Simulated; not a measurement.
**I4/m (COD entry) Ti5Te4, size series (36 atoms): support functions against a reference**

Wanted: errors and times of a linear-scaling basis for I4/m (COD entry) Ti5Te4, size series (36 atoms). A setting counts as converged where the r.m.s. difference of forces stays under 1 % of the r.m.s. force.

Calculated with an electronic-structure code; Kohn-Sham DFT, PBE, PAW (set soft_2), plane waves.

### 1. The starting structure

The cell holds 36 atoms: 20 Ti and 16 Te. Its edges and angles: a = 10.164 Å, b = 10.164 Å, c = 7.544 Å, α = 90.0°, β = 90.0°, γ = 90.0°. It derives from Ti5Te4 (I4/m, COD entry), repeated 1×1×2. I4/m (COD entry) Ti5Te4 (cell 10.16, 10.16, 3.772, 90, 90, 90), 1 x 1 x 2 conventional cells; every coordinate displaced by a Gaussian of 0.05 Å.

Limits known from the start: The main run has no spin polarisation, so moments on Ti can't form in it, and no Hubbard term. No spin–orbit coupling is included, so levels derived from the heavy atoms are approximate.

### 2. Plane-wave single point

The first run uses the default basis; a harder plane-wave run follows as the reference for the support functions.

Contents of input.yaml:

```yaml
crystal:
  lattice:
    - [10.164, 0.0, 0.0]
    - [0.0, 10.164, 0.0]
    - [0.0, 0.0, 7.544]
  atoms:
    - { symbol: Ti, position: [0.99944, 0.00077, 0.99977] }
    - { symbol: Ti, position: [0.50951, 0.50287, 0.25408] }
    - { symbol: Ti, position: [0.31763, 0.62216, 0.99666] }
    - { symbol: Ti, position: [0.68054, 0.37745, 0.98716] }
    - { symbol: Ti, position: [0.37932, 0.31591, 0.99577] }
    - { symbol: Ti, position: [0.61609, 0.6824, 0.0105] }
    - { symbol: Ti, position: [0.80957, 0.12225, 0.23277] }
    - { symbol: Ti, position: [0.19093, 0.88187, 0.25108] }
    - { symbol: Ti, position: [0.87777, 0.81224, 0.24963] }
    - { symbol: Ti, position: [0.12395, 0.1779, 0.25406] }
    - { symbol: Te, position: [0.06174, 0.71875, 0.99878] }
    - { symbol: Te, position: [0.94532, 0.27977, 0.99528] }
    - { symbol: Te, position: [0.27764, 0.05153, 0.01108] }
    - { symbol: Te, position: [0.71871, 0.93516, 0.00206] }
    - { symbol: Te, position: [0.55961, 0.2174, 0.23118] }
    - { symbol: Te, position: [0.43445, 0.78801, 0.24493] }
    - { symbol: Te, position: [0.77981, 0.55921, 0.25355] }
    - { symbol: Te, position: [0.2209, 0.44395, 0.2557] }
    - { symbol: Ti, position: [0.00026, 0.99573, 0.49589] }
    - { symbol: Ti, position: [0.50513, 0.50912, 0.75528] }
    - { symbol: Ti, position: [0.31383, 0.62449, 0.50252] }
    - { symbol: Ti, position: [0.69276, 0.37612, 0.5039] }
    - { symbol: Ti, position: [0.38097, 0.30476, 0.49891] }
    - { symbol: Ti, position: [0.62991, 0.6821, 0.5063] }
    - { symbol: Ti, position: [0.81512, 0.12157, 0.74578] }
    - { symbol: Ti, position: [0.18675, 0.87405, 0.74408] }
    - { symbol: Ti, position: [0.88651, 0.81305, 0.75919] }
    - { symbol: Ti, position: [0.11889, 0.18417, 0.75121] }
    - { symbol: Te, position: [0.05803, 0.72736, 0.49263] }
    - { symbol: Te, position: [0.94279, 0.28301, 0.49367] }
    - { symbol: Te, position: [0.27982, 0.05736, 0.49533] }
    - { symbol: Te, position: [0.71875, 0.93438, 0.48941] }
    - { symbol: Te, position: [0.56375, 0.2271, 0.73991] }
    - { symbol: Te, position: [0.43954, 0.77648, 0.75651] }
    - { symbol: Te, position: [0.77921, 0.56345, 0.74619] }
    - { symbol: Te, position: [0.22648, 0.43855, 0.75306] }
kpoints:
  mp_grid: { grid: [1, 1, 2] }
hamiltonian:
  xc: pbe
scf:
  occupations: { method: gaussian, width: 0.05 }
output:
  forces: true
  stress: true
  populations: true
  dos:
    method: { smearing: { sigma: 0.1 } }
    de: 0.1
    projected: { site_lists: { Te: [Te], Ti: [Ti] } }
  eigenvalues: true
  write_density: true
  write_potential: true
  volumetric_format: npy
```

Launch:

```sh
dft run input.yaml --threads 4 --pin off --max-ram 8192MiB --backend cpu --events-out ev --progress --plain --runs-dir out
```

Numbers of over 12 decimals in the logs are rounded to 6 here.

Output:

```text
Engine: dft, aarch64-unknown-linux-gnu
Pseudopotentials: kind: paw
Pseudopotential: Ti, paw, valence charge 12, recommended cutoff 420 eV (normal), Ti.paw
Pseudopotential: Te, paw, valence charge 16, recommended cutoff 420 eV (normal), Te.paw
[... 5 lines on functional and potentials left out ...]
Crystal: 36 atoms, lattice volume = 779.347 Å³
Basis set: ecut = 420 eV, 15185 PW (Γ), exchange–correlation on 144×144×108 points (8 copies of the dense FFT grid, shifted against one another)
Bands: 298, of which v1, the nominal top of the filled ones, is band 248 counted from 1 (247 counted from 0)
Symmetry: 1 space group operations
Space group: P1 (ITA 1), of the structure as read, at distance tolerance 9.2e-5 Å
k-points: 2
[... 5 lines on functional and potentials left out ...]
Initial density: superposition of atomic densities (neutral atoms: chi_scale 0, normalization atom), corrected by the library's trained network
Initial wavefunctions: pseudopotential atomic-orbital guess
Functional: x = pbe(κ = 0.804, μ = 0.219515), c = pbe(β = 0.066725)
SCF iter   1: F=—  HF=-161696.434708 eV  |F-HF|=—  |Δ(HF+E_count)|=         —  Δρ=6.50e-3  dr2=5.41e-1  ethr=1.77e-3  ⟨swp⟩=8.0  Hψ=2411  notcnv=0
preconditioner: auto → LDOS  [metal: Δε(μ)=0.008 eV  Ē_g=5.801 eV  σ=0.050 eV  W_gap=0.09  n_scr=198 (ndim 8)  ℏωp=17.6 eV  f_vac=0.021  D(μ)=70.48/eV (n_scr^D=896)  β→1.0]
SCF iter   2: F=—  HF=-161696.391618 eV  |F-HF|=—  |Δ(HF+E_count)|=   4.31e-2  Δρ=2.75e-3  dr2=6.57e-2  ethr=1.09e-4  ⟨swp⟩=2.0  Hψ=911  notcnv=0  defer=64
SCF iter   3: F=—  HF=-161696.386429 eV  |F-HF|=—  |Δ(HF+E_count)|=   5.19e-3  Δρ=1.69e-3  dr2=4.72e-2  ethr=1.33e-5  ⟨swp⟩=2.0  Hψ=1028  notcnv=0  defer=64
SCF iter   4: F=—  HF=-161696.381816 eV  |F-HF|=—  |Δ(HF+E_count)|=   4.61e-3  Δρ=5.35e-4  dr2=3.75e-3  ethr=9.53e-6  ⟨swp⟩=2.0  Hψ=981  notcnv=0  defer=64
SCF iter   5: F=—  HF=-161696.381589 eV  |F-HF|=—  |Δ(HF+E_count)|=   2.27e-4  Δρ=2.18e-4  dr2=7.14e-4  ethr=7.56e-7  ⟨swp⟩=2.0  Hψ=985  notcnv=0  defer=64
SCF iter   6: F=—  HF=-161696.381577 eV  |F-HF|=—  |Δ(HF+E_count)|=   1.19e-5  Δρ=8.74e-5  dr2=1.46e-4  ethr=1.44e-7  ⟨swp⟩=2.0  Hψ=578  notcnv=0  defer=64
SCF iter   7: F=—  HF=-161696.381598 eV  |F-HF|=—  |Δ(HF+E_count)|=   2.05e-5  Δρ=4.43e-5  dr2=4.15e-5  ethr=2.95e-8  ⟨swp⟩=2.0  Hψ=574  notcnv=0  defer=64
SCF iter   8: F=—  HF=-161696.381958 eV  |F-HF|=—  |Δ(HF+E_count)|=   3.60e-4  Δρ=1.70e-5  dr2=5.80e-6  ethr=8.36e-9  ⟨swp⟩=2.0  Hψ=604  notcnv=0  defer=64
SCF iter   9: F=—  HF=-161696.381957 eV  |F-HF|=—  |Δ(HF+E_count)|=   1.72e-7  Δρ=6.73e-6  dr2=8.35e-7  ethr=1.17e-9  ⟨swp⟩=2.0  Hψ=647  notcnv=0  defer=64
SCF iter  10: F=—  HF=-161696.381957 eV  |F-HF|=—  |Δ(HF+E_count)|=   5.41e-9  Δρ=3.75e-6  dr2=2.42e-7  ethr=1.68e-10  ⟨swp⟩=2.0  Hψ=710  notcnv=0  defer=64
SCF iter  11: F=-161696.381957 eV  HF=-161696.381957 eV  |F-HF|=3.97e-8  |Δ(HF+E_count)|=   6.17e-9  Δρ=1.61e-6  dr2=4.54e-8  ethr=2.02e-11  ⟨swp⟩=14.5  Hψ=3731  notcnv=0
SCF 1 converged in 11 iterations: F = -161696.381957 eV  dr2 = 4.54e-8
  greatest PAW one-centre occupation: 0.999 electrons in one spin orbital (limit 2), on the Ti atom at site 1 (counted from 0), in its partial waves of l = 0
SCF converged after 11 iterations
Free energy (F): -161696.381957 eV
Harris-Foulkes:  -161696.381957 eV  (|F-HF|=3.97e-8)
Internal energy: -161696.284343 eV  (E = F + TS)
E sigma→0 (E₀):  -161696.333150 eV
Entropy (-TS):   -0.097615 eV (-2.712 meV/atom)
Fermi energy:    13.017737 eV
--- Per-component energies (eV) ---
  E_band       = -6620.238812
  E_kinetic    = 8378.124540
  E_local      = -36646.493213  (includes V_loc(G=0)·N_el)
  E_nonlocal   = -4772.187380
  E_hartree    = 20044.124853
  E_xc         = -3957.667948
  E_vxc        = -4133.864179  (∫ρ·V_xc dr)
  E_paw        = -95574.717123  (= ΣΔE_a)
  E_vpaw       = -9534.073060  (= ΣTr[D̂ρ^β])
  E_aug_tail   = -0.000497  (compensation charges beyond the density's cutoff)
  E_ewald      = -49167.467576
  E_smearing   = -0.097615  (= −TS)
  E_closure    = 0.000000  (closes the sum)
  Σ components = -161696.381957   (vs F -161696.381957, Δ=0.00e0)
--- Forces (eV/Å), atoms counted from 1 ---
  atom   1  Ti    -0.10881090    -0.30933838    -0.00776704
  atom   2  Ti    -1.02265030    -0.20762546     0.12004997
  atom   3  Ti    -0.32275168    -0.07994999     0.43313019
  atom   4  Ti     0.68425461     0.23011136     0.50790033
  atom   5  Ti    -0.09429166    -0.16957363     0.29453900
  atom   6  Ti     0.36044377     0.10835015    -0.32355886
  atom   7  Ti     0.45492400     0.11662558     0.67017879
  atom   8  Ti    -0.76372713    -0.65740783     0.09678285
  atom   9  Ti    -0.02763139     0.04391502    -0.50377619
  atom  10  Ti    -0.21844626     0.68327236    -0.37352751
  atom  11  Te     0.16215768    -0.15862263     0.34509140
  atom  12  Te    -0.31359272     0.30780023     0.22115161
  atom  13  Te     0.50604259     0.75873873    -1.26760512
  atom  14  Te    -0.02399276     0.28526549    -0.47937073
[...]
atom  35  Te     0.66320601    -0.42718471     0.76352169
  atom  36  Te    -0.29865541     0.09494619    -0.47528083
  max |Σ_I F_I| component: 3.84e-5 eV/Å
--- Stress (GPa, compression-positive) ---
        1.518212      -0.188535       0.080699
       -0.188535       1.112904      -0.397605
        0.080699      -0.397605       0.969276
  P = ⅓ Tr σ = 1.2001 GPa (12.001 kbar)
--- Band table (eV) ---
  k-point 0: bands = ["-44.1902", "-44.1563", "-44.1466", "-44.1429", [... 282 levels ...], "14.6811", "14.7038", "14.7280", "14.7477", "14.7606", "14.7968", "14.8429", "14.9343", "15.0408", "15.1763", "15.2193", "15.3178"]
  k-point 1: bands = ["-44.1902", "-44.1563", "-44.1465", "-44.1429", [... 282 levels ...], "14.7914", "14.7974", "14.8293", "14.8414", "14.8684", "14.8783", "14.9189", "14.9702", "15.0265", "15.0529", "15.0936", "15.1555"]
--- Löwdin populations: 36 sites ---
  site symbol       q [e]
     0     Ti     11.7523
     1     Ti     11.7405
     2     Ti     11.7309
[...]
35     Te     16.1169
  spilling = 0.007564 (of n_electrons = 496.000000)
```

Elapsed: 18 s, on 4 threads of Arm Neoverse V2, shared host; peak memory 2.3 GiB.

Read from the output:

```yaml
free_energy: -161696.3820 eV
free_energy_per_atom: -4491.5662 eV/atom
scf_cycles: 11
pressure: 1.2 GPa
r_m_s_force_component: 0.4765 eV/Å
longest_force: 1.562 eV/Å
fermi_energy: 13.02 eV
levels_partly_filled_by_over_2_per_cent: 9
spilling_of_the_projection: 0.007564
```

The r.m.s. force component of 0.48 eV/Å sets the scale for the differences below.

### 3. Plane waves at 750 eV (750 eV)

A harder cutoff gives the support functions a reference with less basis error.

input.yaml, the sections that differ from step 2:

```yaml
output:
  forces: true
  eigenvalues: true
basis:
  ecutwfc: "750 eV"
# crystal, kpoints, hamiltonian, scf: as in step 2
```

Output:

```text
[...]
Crystal: 36 atoms, lattice volume = 779.347 Å³
Basis set: ecut = 750 eV, 36393 PW (Γ), exchange–correlation on 192×192×144 points (8 copies of the dense FFT grid, shifted against one another)
Bands: 298, of which v1, the nominal top of the filled ones, is band 248 counted from 1 (247 counted from 0)
Symmetry: 1 space group operations
[...]
k-points: 2
[...]
SCF iter   1: F=—  HF=-161696.486299 eV  |F-HF|=—  |Δ(HF+E_count)|=         —  Δρ=6.53e-3  dr2=5.41e-1  ethr=1.77e-3  ⟨swp⟩=7.5  Hψ=2430  notcnv=0
[...]
SCF iter  10: F=—  HF=-161696.431780 eV  |F-HF|=—  |Δ(HF+E_count)|=   6.81e-9  Δρ=3.78e-6  dr2=2.48e-7  ethr=1.69e-10  ⟨swp⟩=2.0  Hψ=714  notcnv=0  defer=64
SCF iter  11: F=-161696.431780 eV  HF=-161696.431780 eV  |F-HF|=4.03e-8  |Δ(HF+E_count)|=   6.78e-9  Δρ=1.62e-6  dr2=4.63e-8  ethr=2.02e-11  ⟨swp⟩=10.5  Hψ=2273  notcnv=0
SCF 1 converged in 11 iterations: F = -161696.431780 eV  dr2 = 4.63e-8
[...]
SCF converged after 11 iterations
Free energy (F): -161696.431780 eV
[...]
Internal energy: -161696.334166 eV  (E = F + TS)
E sigma→0 (E₀):  -161696.382973 eV
Entropy (-TS):   -0.097614 eV (-2.712 meV/atom)
Fermi energy:    13.017288 eV
[...]
Σ components = -161696.431780   (vs F -161696.431780, Δ=0.00e0)
--- Forces (eV/Å), atoms counted from 1 ---
  atom   1  Ti    -0.10855073    -0.30935171    -0.00773258
  atom   2  Ti    -1.02263433    -0.20787219     0.11999536
  atom   3  Ti    -0.32256036    -0.07999743     0.43314071
  atom   4  Ti     0.68391864     0.23008812     0.50781821
[...]
atom  36  Te    -0.29746161     0.09472762    -0.47515435
  max |Σ_I F_I| component: 4.14e-5 eV/Å
--- Band table (eV) ---
[...]
```

Wall time 23 s (4 threads); peak memory 5.1 GiB; 89 s of CPU time.

Forces differ from the reference by 0.51 meV/Å r.m.s., 0.11 % of their size, well within a tolerance of 1 %; the energy by -1.4 meV/atom.

### 4. Support functions medium

With localised support functions most steps grow linearly with size, though the diagonalisation grows faster unless the density matrix is cut; this run measures error and cost at this size. The level medium gives here a grid of 48×48×36 points and a radius of 4.13 Å. Besides, the program derives a nominal cutoff of 420 eV for this run, against the reference's 750.

This step: Kohn-Sham DFT, PBE, PAW (set soft_2), localised support functions (medium).

input.yaml, the sections that differ from step 3:

```yaml
scf:
  occupations: { method: gaussian, width: 0.05 }
  eigensolver: { kind: { support_functions: { accuracy: medium } } }
  max_iter: 150
output:
  forces: true
# crystal, kpoints, hamiltonian: as in step 3
# basis: removed
```

Output:

```text
Warning: scf.eigensolver.kind.support_functions: disabling space-group detection — the functions' gradient is summed over unrotated k-points, so no spatial operation reduces the k-mesh or symmetrises the density; time reversal is kept, so that k and −k are solved as one point where they differ and the mesh holds both, and exact exchange and, on two spinor components, a DFT+U term hold to it where the run has them: [...]
settings of this run that can trade accuracy for cost: scf.eigensolver.kind.support_functions [...]
[...]
Crystal: 36 atoms, lattice volume = 779.347 Å³
Basis set: ecut = 420 eV, 15185 PW (Γ), exchange–correlation on 144×144×108 points (8 copies of the dense FFT grid, shifted against one another)
Bands: 298, of which v1, the nominal top of the filled ones, is band 248 counted from 1 (247 counted from 0)
Symmetry: 1 space group operations
k-points: 2
[...]
Eigensolver: Support functions (medium, 48×48×36 points, laid for a spacing of at most 0.228497 Å, radius 4.126274 Å, 1 species' potentials softened for the grid, 2 wholly corrected for its errors in the mean over positions, 2 with the egg-box correction, energy correction by stochastic trace)
[...]
SCF iter   1: F=—  HF=-161743.705587 eV  |F-HF|=—  |Δ(HF+E_count)|=         —  Δρ=1.35e-1  dr2=5.93e2  ethr=1.00e-1
[...]
SCF iter  12: F=—  HF=-161696.414946 eV  |F-HF|=—  |Δ(HF+E_count)|=   8.94e-4  Δρ=1.42e-5  dr2=3.27e-6  ethr=2.97e-9  κ⁻¹=2.8e-6(r=7)
SCF iter  13: F=-161696.415683 eV  HF=-161696.415683 eV  |F-HF|=1.19e-7  |Δ(HF+E_count)|=   7.36e-4  Δρ=5.10e-6  dr2=5.37e-7  ethr=6.58e-10
SCF 1 converged in 13 iterations: F = -161696.427066 eV  dr2 = 5.37e-7
[...]
SCF converged after 13 iterations
Stability not checked: this state was not tested for a lower state beside it, because the mixer in use, unlike msr1, does not test its closes by its own steps (another_mixer; see scf.mixing.algorithm and scf.lower_state_search)
Free energy (F): -161696.427066 eV
[...]
Internal energy: -161696.329868 eV  (E = F + TS)
E sigma→0 (E₀):  -161696.378467 eV
Entropy (-TS):   -0.097198 eV (-2.700 meV/atom)
Fermi energy:    13.017575 eV
[...]
Σ components = -161696.427066   (vs F -161696.427066, Δ=0.00e0)
--- Forces (eV/Å), atoms counted from 1 ---
  atom   1  Ti    -0.10860291    -0.30929692    -0.00764795
  atom   2  Ti    -1.02209017    -0.20766882     0.12042193
  atom   3  Ti    -0.32121767    -0.07980374     0.43286425
  atom   4  Ti     0.68343714     0.22982946     0.50755790
[...]
atom  36  Te    -0.29668595     0.09423818    -0.47508855
  max |Σ_I F_I| component: 2.05e-3 eV/Å
--- Band table (eV) ---
[...]
guard bands above this table: 42 of the run's 298 bands (output.publish_guard_bands: true publishes all)
[...]
```

Elapsed: 65 s, on 4 threads; peak memory 2.3 GiB; 4.2 min of CPU time.

The program notes that the band table was not solved further than the SCF left it and it switched symmetry off.

Keys that differ from the reference: basis.ecutwfc removed, support_functions.accuracy = "medium" and scf.max_iter = 150.

Forces differ from the reference by 0.46 meV/Å r.m.s., 0.097 % of their size, well within a tolerance of 1 %; the energy by +0.13 meV/atom. It took 2.9 times the reference's time (shared host, so rough). The two runs also began from different starting densities, which bears on cycles and time.

### 5. Support functions low

The level low is asked for. Here it resolves to the same grid and radius as in the run with support functions medium, so the basis is not new. Besides, the program derives a nominal cutoff of 420 eV for this run, against the reference's 750.

This step: Kohn-Sham DFT, PBE, PAW (set soft_2), localised support functions (low).

input.yaml, the sections that differ from step 4:

```yaml
scf:
  occupations: { method: gaussian, width: 0.05 }
  eigensolver: { kind: { support_functions: { accuracy: low } } }
  max_iter: 150
# crystal, kpoints, hamiltonian, output: as in step 4
```

Output:

```text
[...]
Crystal: 36 atoms, lattice volume = 779.347 Å³
Basis set: ecut = 420 eV, 15185 PW (Γ), exchange–correlation on 144×144×108 points (8 copies of the dense FFT grid, shifted against one another)
Bands: 298, of which v1, the nominal top of the filled ones, is band 248 counted from 1 (247 counted from 0)
Symmetry: 1 space group operations
k-points: 2
[...]
Eigensolver: Support functions (low, 48×48×36 points, laid for a spacing of at most 0.228497 Å, radius 4.126274 Å, 1 species' potentials softened for the grid, 2 wholly corrected for its errors in the mean over positions, 2 with the egg-box correction, energy correction by stochastic trace)
[...]
SCF iter   1: F=—  HF=-161743.705587 eV  |F-HF|=—  |Δ(HF+E_count)|=         —  Δρ=1.35e-1  dr2=5.93e2  ethr=1.00e-1
[...]
SCF iter  11: F=—  HF=-161696.414052 eV  |F-HF|=—  |Δ(HF+E_count)|=   1.16e-3  Δρ=3.73e-5  dr2=1.47e-5  ethr=1.54e-8  κ⁻¹=3.0e-6(r=7)
SCF iter  12: F=-161696.414945 eV  HF=-161696.414946 eV  |F-HF|=1.29e-6  |Δ(HF+E_count)|=   8.94e-4  Δρ=1.42e-5  dr2=3.27e-6  ethr=2.97e-9
SCF 1 converged in 12 iterations: F = -161696.427039 eV  dr2 = 3.27e-6
[...]
SCF converged after 12 iterations
[...]
Free energy (F): -161696.427039 eV
[...]
Internal energy: -161696.329859 eV  (E = F + TS)
E sigma→0 (E₀):  -161696.378449 eV
Entropy (-TS):   -0.097180 eV (-2.699 meV/atom)
Fermi energy:    13.017511 eV
[...]
Σ components = -161696.427039   (vs F -161696.427039, Δ=0.00e0)
--- Forces (eV/Å), atoms counted from 1 ---
  atom   1  Ti    -0.10873183    -0.30936187    -0.00765678
  atom   2  Ti    -1.02216295    -0.20770968     0.12040229
  atom   3  Ti    -0.32100859    -0.07996228     0.43294625
  atom   4  Ti     0.68333190     0.22990665     0.50766701
[...]
atom  36  Te    -0.29675937     0.09425191    -0.47508365
  max |Σ_I F_I| component: 2.49e-3 eV/Å
--- Band table (eV) ---
[...]
```

Elapsed: 60 s, on 4 threads; peak memory 2.3 GiB; 3.9 min of CPU time.

Keys that differ from the reference: basis.ecutwfc removed, support_functions.accuracy = "low" and scf.max_iter = 150.

Forces differ from the reference by 0.49 meV/Å r.m.s., 0.10 % of their size, well within a tolerance of 1 %; the energy by +0.13 meV/atom. It took 2.7 times the reference's time (shared host, so rough). The two runs also began from different starting densities, which bears on cycles and time.

(Continued in part 2 of 3.)

[Logs are printed without paths, hosts, clocks, repeated set-up lines and the standing remarks that a program may print on its own settings, such as how far it seeks lower states.]

[Hosts, paths, dates, database ids (printed as entryN), source tags and the programs' standing remarks are cut or masked in the printed files.]
